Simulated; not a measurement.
# Starting-point dependence of the GW gap of WO3 (P4/nmm), part 2 of 2

How much of the starting functional survives in the G0W0 gap of WO3 (P4/nmm)?

G0W0 on several functionals, plane waves, PAW. Known limits of the many-body steps: not at the basis limit; no spin-orbit coupling; coarse k mesh.

So far. Step 2 (G0W0 on LDA): The gap on the mesh goes from 0.53 eV to 1.47 eV, a correction of +0.94 eV. Between the two edge states, bare exchange in place of the xc potential would open the gap by 9.72 eV, and correlation takes back 8.78 eV. Step 3 (G0W0 on HSE06): Against the run with 4×4×4 mesh, 251 empty bands, screening to 100 eV, PAW set soft_1 files on LDA, the gap moves by +0.27 eV, while the start moved by +1.23 eV.

The database entry behind the starting cell lists a temperature of 1200 K, so it need not match the best structure at ambient conditions.

In doubt: masses and optical values from hybrid runs of this build are listed as unsure (steps 3, 4, 5), which bears on the screening that GW takes from such a start.

### Step 4. G0W0 on PBE0

This step: G0W0 on PBE0, plane waves, PAW; PAW set soft_1.

Input file input.yaml:

```yaml
crystal:
  lattice:
    - [5.3031, 0.0, 0.0]
    - [0.0, 5.3031, 0.0]
    - [0.0, 0.0, 3.9348]
  atoms:
    - { symbol: W, position: [0.5, 0.0, 0.9353061385] }
    - { symbol: W, position: [0.0, 0.5, 0.0646938615] }
    - { symbol: O, position: [0.25, 0.75, 0.0] }
    - { symbol: O, position: [0.75, 0.75, 0.0] }
    - { symbol: O, position: [0.75, 0.25, 0.0] }
    - { symbol: O, position: [0.25, 0.25, 0.0] }
    - { symbol: O, position: [0.5, 0.0, 0.4904064853] }
    - { symbol: O, position: [0.0, 0.5, 0.5095935147] }
kpoints:
  mp_grid: { grid: [4, 4, 4] }
hamiltonian:
  xc: pbe0
  pseudopotentials: { kind: paw, paw: { folder: soft_1 } }
scf:
  occupations: { method: fixed }
gw:
  n_empty_bands: 251
  ecut_chi: 100
  qp_bands: [v2, c2]
  qp_kpoints: band_edges
  screening: { model: contour_deformation }
```

Run with:

```
dft run input.yaml --threads 4 --pin off --max-ram 138240MiB --backend cuda --events-out ev --progress --plain --runs-dir out --devices 1 --max-vram 26GiB
```

Numbers of over 12 decimals in the logs are rounded to 6 here.

Output:

```text
GPUs: using 1 of 1 available (devices: 1).
[...]
GPU FFT provider: cuFFT
GPU libraries: cuBLAS 13.8.2, cuFFT 12.4.0, cuSOLVER 12.3.4
Crystal: 8 atoms, lattice volume = 110.658 Å³
Basis set: ecut = 420 eV, 2141 PW (Γ)
Bands: 40, of which v1, the nominal top of the filled ones, is band 32 counted from 1 (31 counted from 0)
Symmetry: 16 space group operations
[...]
k-points: 18 of 64
[...]
1    33      7.1445   -14.9743    -3.8384   -19.0853  0.8257     7.4177     7.4172  root
     1    34      9.4558   -16.1197    -3.7387   -20.3618  0.8054     9.9617     9.9592  root
[...]
17    31      4.2829   -26.3344     4.2142   -22.8446  0.7665     5.0012     5.0073  root
    17    32      4.2829   -26.3344     4.2142   -22.8446  0.7665     5.0012     5.0073  root
    17    33     10.7277   -16.8341    -4.0306   -21.4334  0.7902    11.3006    11.2964  root
    17    34     10.7277   -16.8341    -4.0306   -21.4334  0.7902    11.3006    11.2964  root
[key lines of the parts left out:]
Free energy (F): -24174.121128 eV
Fermi energy:    4.640387 eV
```

The job ended after 36 s (1 × NVIDIA H100 80GB HBM3 (shared by 3 runs) with 4 threads of AMD EPYC 7R13 (Zen 3), shared host; peak memory 1.9 GiB; 59 s of CPU time).

This step gave:

```yaml
bands_summed: 283
rpa_eps_infinity_on_this_mesh_eigenvalues: 3.614, 4.809, 4.809
plane_waves_in_the_screening_matrix: 251
g0w0_gap_on_the_mesh: 1.956 eV
k_of_the_valence_top: 0, 0, -0.5
k_of_the_conduction_bottom: 0, 0, 0
starting_gap_on_the_mesh: 2.494 eV
least_direct_g0w0_gap_on_the_computed_points: 1.965 eV
```

Against the run with 4×4×4 mesh, 251 empty bands, screening to 100 eV, PAW set soft_1 files on HSE06, the gap moves by +0.21 eV, while the start moved by +0.73 eV.

### Step 5. G0W0 on Hartree-Fock

This step: G0W0 on Hartree-Fock, plane waves, PAW; PAW set soft_1.

Changes to input.yaml since step 4:

```diff
@@ -17,3 +17,3 @@
 hamiltonian:
-  xc: pbe0
+  xc: hf
   pseudopotentials: { kind: paw, paw: { folder: soft_1 } }
```

Output:

```text
GPUs: using 1 of 1 available (devices: 1).
[...]
GPU FFT provider: cuFFT
GPU libraries: cuBLAS 13.8.2, cuFFT 12.4.0, cuSOLVER 12.3.4
Crystal: 8 atoms, lattice volume = 110.658 Å³
Basis set: ecut = 420 eV, 2141 PW (Γ)
Bands: 40, of which v1, the nominal top of the filled ones, is band 32 counted from 1 (31 counted from 0)
Symmetry: 16 space group operations
[...]
k-points: 18 of 64
[...]
1    33     10.8496   -13.4831    -3.2378   -13.4977  0.8990     7.6495     7.6265  root
     1    34     13.2377   -14.7160    -3.0319   -14.7285  0.8918    10.2404    10.2183  root
[...]
17    31      0.8886   -26.4928     3.1814   -26.4815  0.8687     4.0270     4.0588  root
    17    32      0.8886   -26.4928     3.1814   -26.4815  0.8687     4.0270     4.0588  root
    17    33     14.7845   -15.5860    -3.1164   -15.5934  0.8850    11.7020    11.6755  root
    17    34     14.7845   -15.5860    -3.1164   -15.5934  0.8850    11.7020    11.6755  root
[key lines of the parts left out:]
Free energy (F): -23874.822170 eV
Fermi energy:    1.229848 eV
```

The job ended after 56 s (1 × NVIDIA H100 80GB HBM3 (shared by 3 runs) with 4 threads; peak memory 1.9 GiB; 76 s of CPU time).

Numbers from this step:

- bands summed: 283
- RPA ε∞ on this mesh (eigenvalues): 2.269, 2.394, 2.394
- plane waves in the screening matrix: 251
- G0W0 gap on the mesh: 3.088 eV
- k of the valence top: 0, 0, -0.5
- k of the conduction bottom: 0, 0, 0
- starting gap on the mesh: 9.606 eV
- least direct G0W0 gap on the computed points: 3.099 eV

Against the run with 4×4×4 mesh, 251 empty bands, screening to 100 eV, PAW set soft_1 files on PBE0, the gap moves by +1.13 eV, while the start moved by +7.11 eV.

### Step 6. Side by side

All on the 4×4×4 mesh with 251 empty bands and screening to 100 eV. Times are wall times on 1 × NVIDIA H100 80GB HBM3 (shared by 3 runs) with 4 threads of AMD EPYC 7R13 (Zen 3), shared host, good to a factor of about two.

```
       start  starting gap (eV)  shift (eV)  G0W0 gap (eV)  RPA ε∞ (harmonic mean)  Z (valence, conduction)  time
         LDA               0.53       +0.94           1.47                    7.21               0.70, 0.78  16 s
       HSE06               1.77       −0.02           1.74                    4.75               0.75, 0.81  45 s
        PBE0               2.49       −0.54           1.96                    4.33               0.77, 0.83  36 s
Hartree-Fock               9.61       −6.52           3.09                    2.35               0.87, 0.90  56 s
```

How the two edges are built up, in eV (the quasiparticle level is the starting level plus Σx plus Σc less Vxc):

```
         run               edge  start      Σx     Σc     Vxc     Z    QP
         LDA        valence top   5.72  -26.38   4.76  -21.66  0.70  5.76
         LDA  conduction bottom   6.25  -15.50  -4.02  -20.50  0.78  7.23
       HSE06        valence top   5.03  -26.53   4.45  -22.63  0.75  5.58
       HSE06  conduction bottom   6.80  -15.02  -3.92  -19.47  0.81  7.33
        PBE0        valence top   4.64  -26.55   4.31  -23.05  0.77  5.45
        PBE0  conduction bottom   7.13  -14.98  -3.83  -19.09  0.83  7.41
Hartree-Fock        valence top   1.23  -26.80   3.30  -26.79  0.87  4.53
Hartree-Fock  conduction bottom  10.84  -13.50  -3.23  -13.51  0.90  7.62
```

For a hybrid start, Vxc holds its share of exact exchange.

### Step 7. Outcome

* G0W0@LDA: 1.47 eV (start 0.53 eV)
* G0W0@HSE06: 1.74 eV (start 1.77 eV)
* G0W0@PBE0: 1.96 eV (start 2.49 eV)
* G0W0@Hartree-Fock: 3.09 eV (start 9.61 eV)
* known limits: not at the basis limit; no spin-orbit coupling; coarse k mesh

What this shows: The starting gaps span 9.08 eV and the G0W0 gaps 1.62 eV. Between LDA and Hartree-Fock, 1.62 eV of the 9.08 eV survives, 18 %. Hartree-Fock screens less than LDA (ε∞ 2.35 against 7.21). Of the 1.62 eV by which its G0W0 gap is higher, the correlation part gives +2.24 eV, and exchange with the one-particle terms, which follow the orbitals, −0.63 eV. On PBE0 and Hartree-Fock the correction is negative: that start lies above its own G0W0 value. The smallest correction, −0.02 eV, is on HSE06, the start nearest to reproducing itself. Bands and cutoff are finite, so the gap is not at the basis limit. The miss can reach some tenths of an eV and take either sign; the mesh is an error of its own. The 4×4×4 mesh is coarse for this cell (its supercell is 16 Å along the shortest edge). The RPA ε∞ on it, from the LDA start, is 4.95 and 9.34; such meshes misread the long-range screening, most where the gap is narrow. The program warns that the mesh is coarse for exact exchange, which bears on the hybrid start's gap. The many-body steps are scalar-relativistic: spin-orbit coupling is not in them.

[Paths, hosts, dates, memory and timing lines, banners, echoed tables and standing remarks are left out of the program output.]

[Logs are printed without paths, hosts, clocks, repeated set-up lines and the standing remarks that a program may print on its own settings, such as how far it seeks lower states.]

[Runs of the session that timed out or met a known fault of the program may be left out.]

[Cells called generated may have been cut or substituted from an entry of the Crystallography Open Database or the Materials Project.]

[Hosts, paths, dates, database ids (printed as entryN), source tags and the programs' standing remarks are cut or masked in the printed files.]
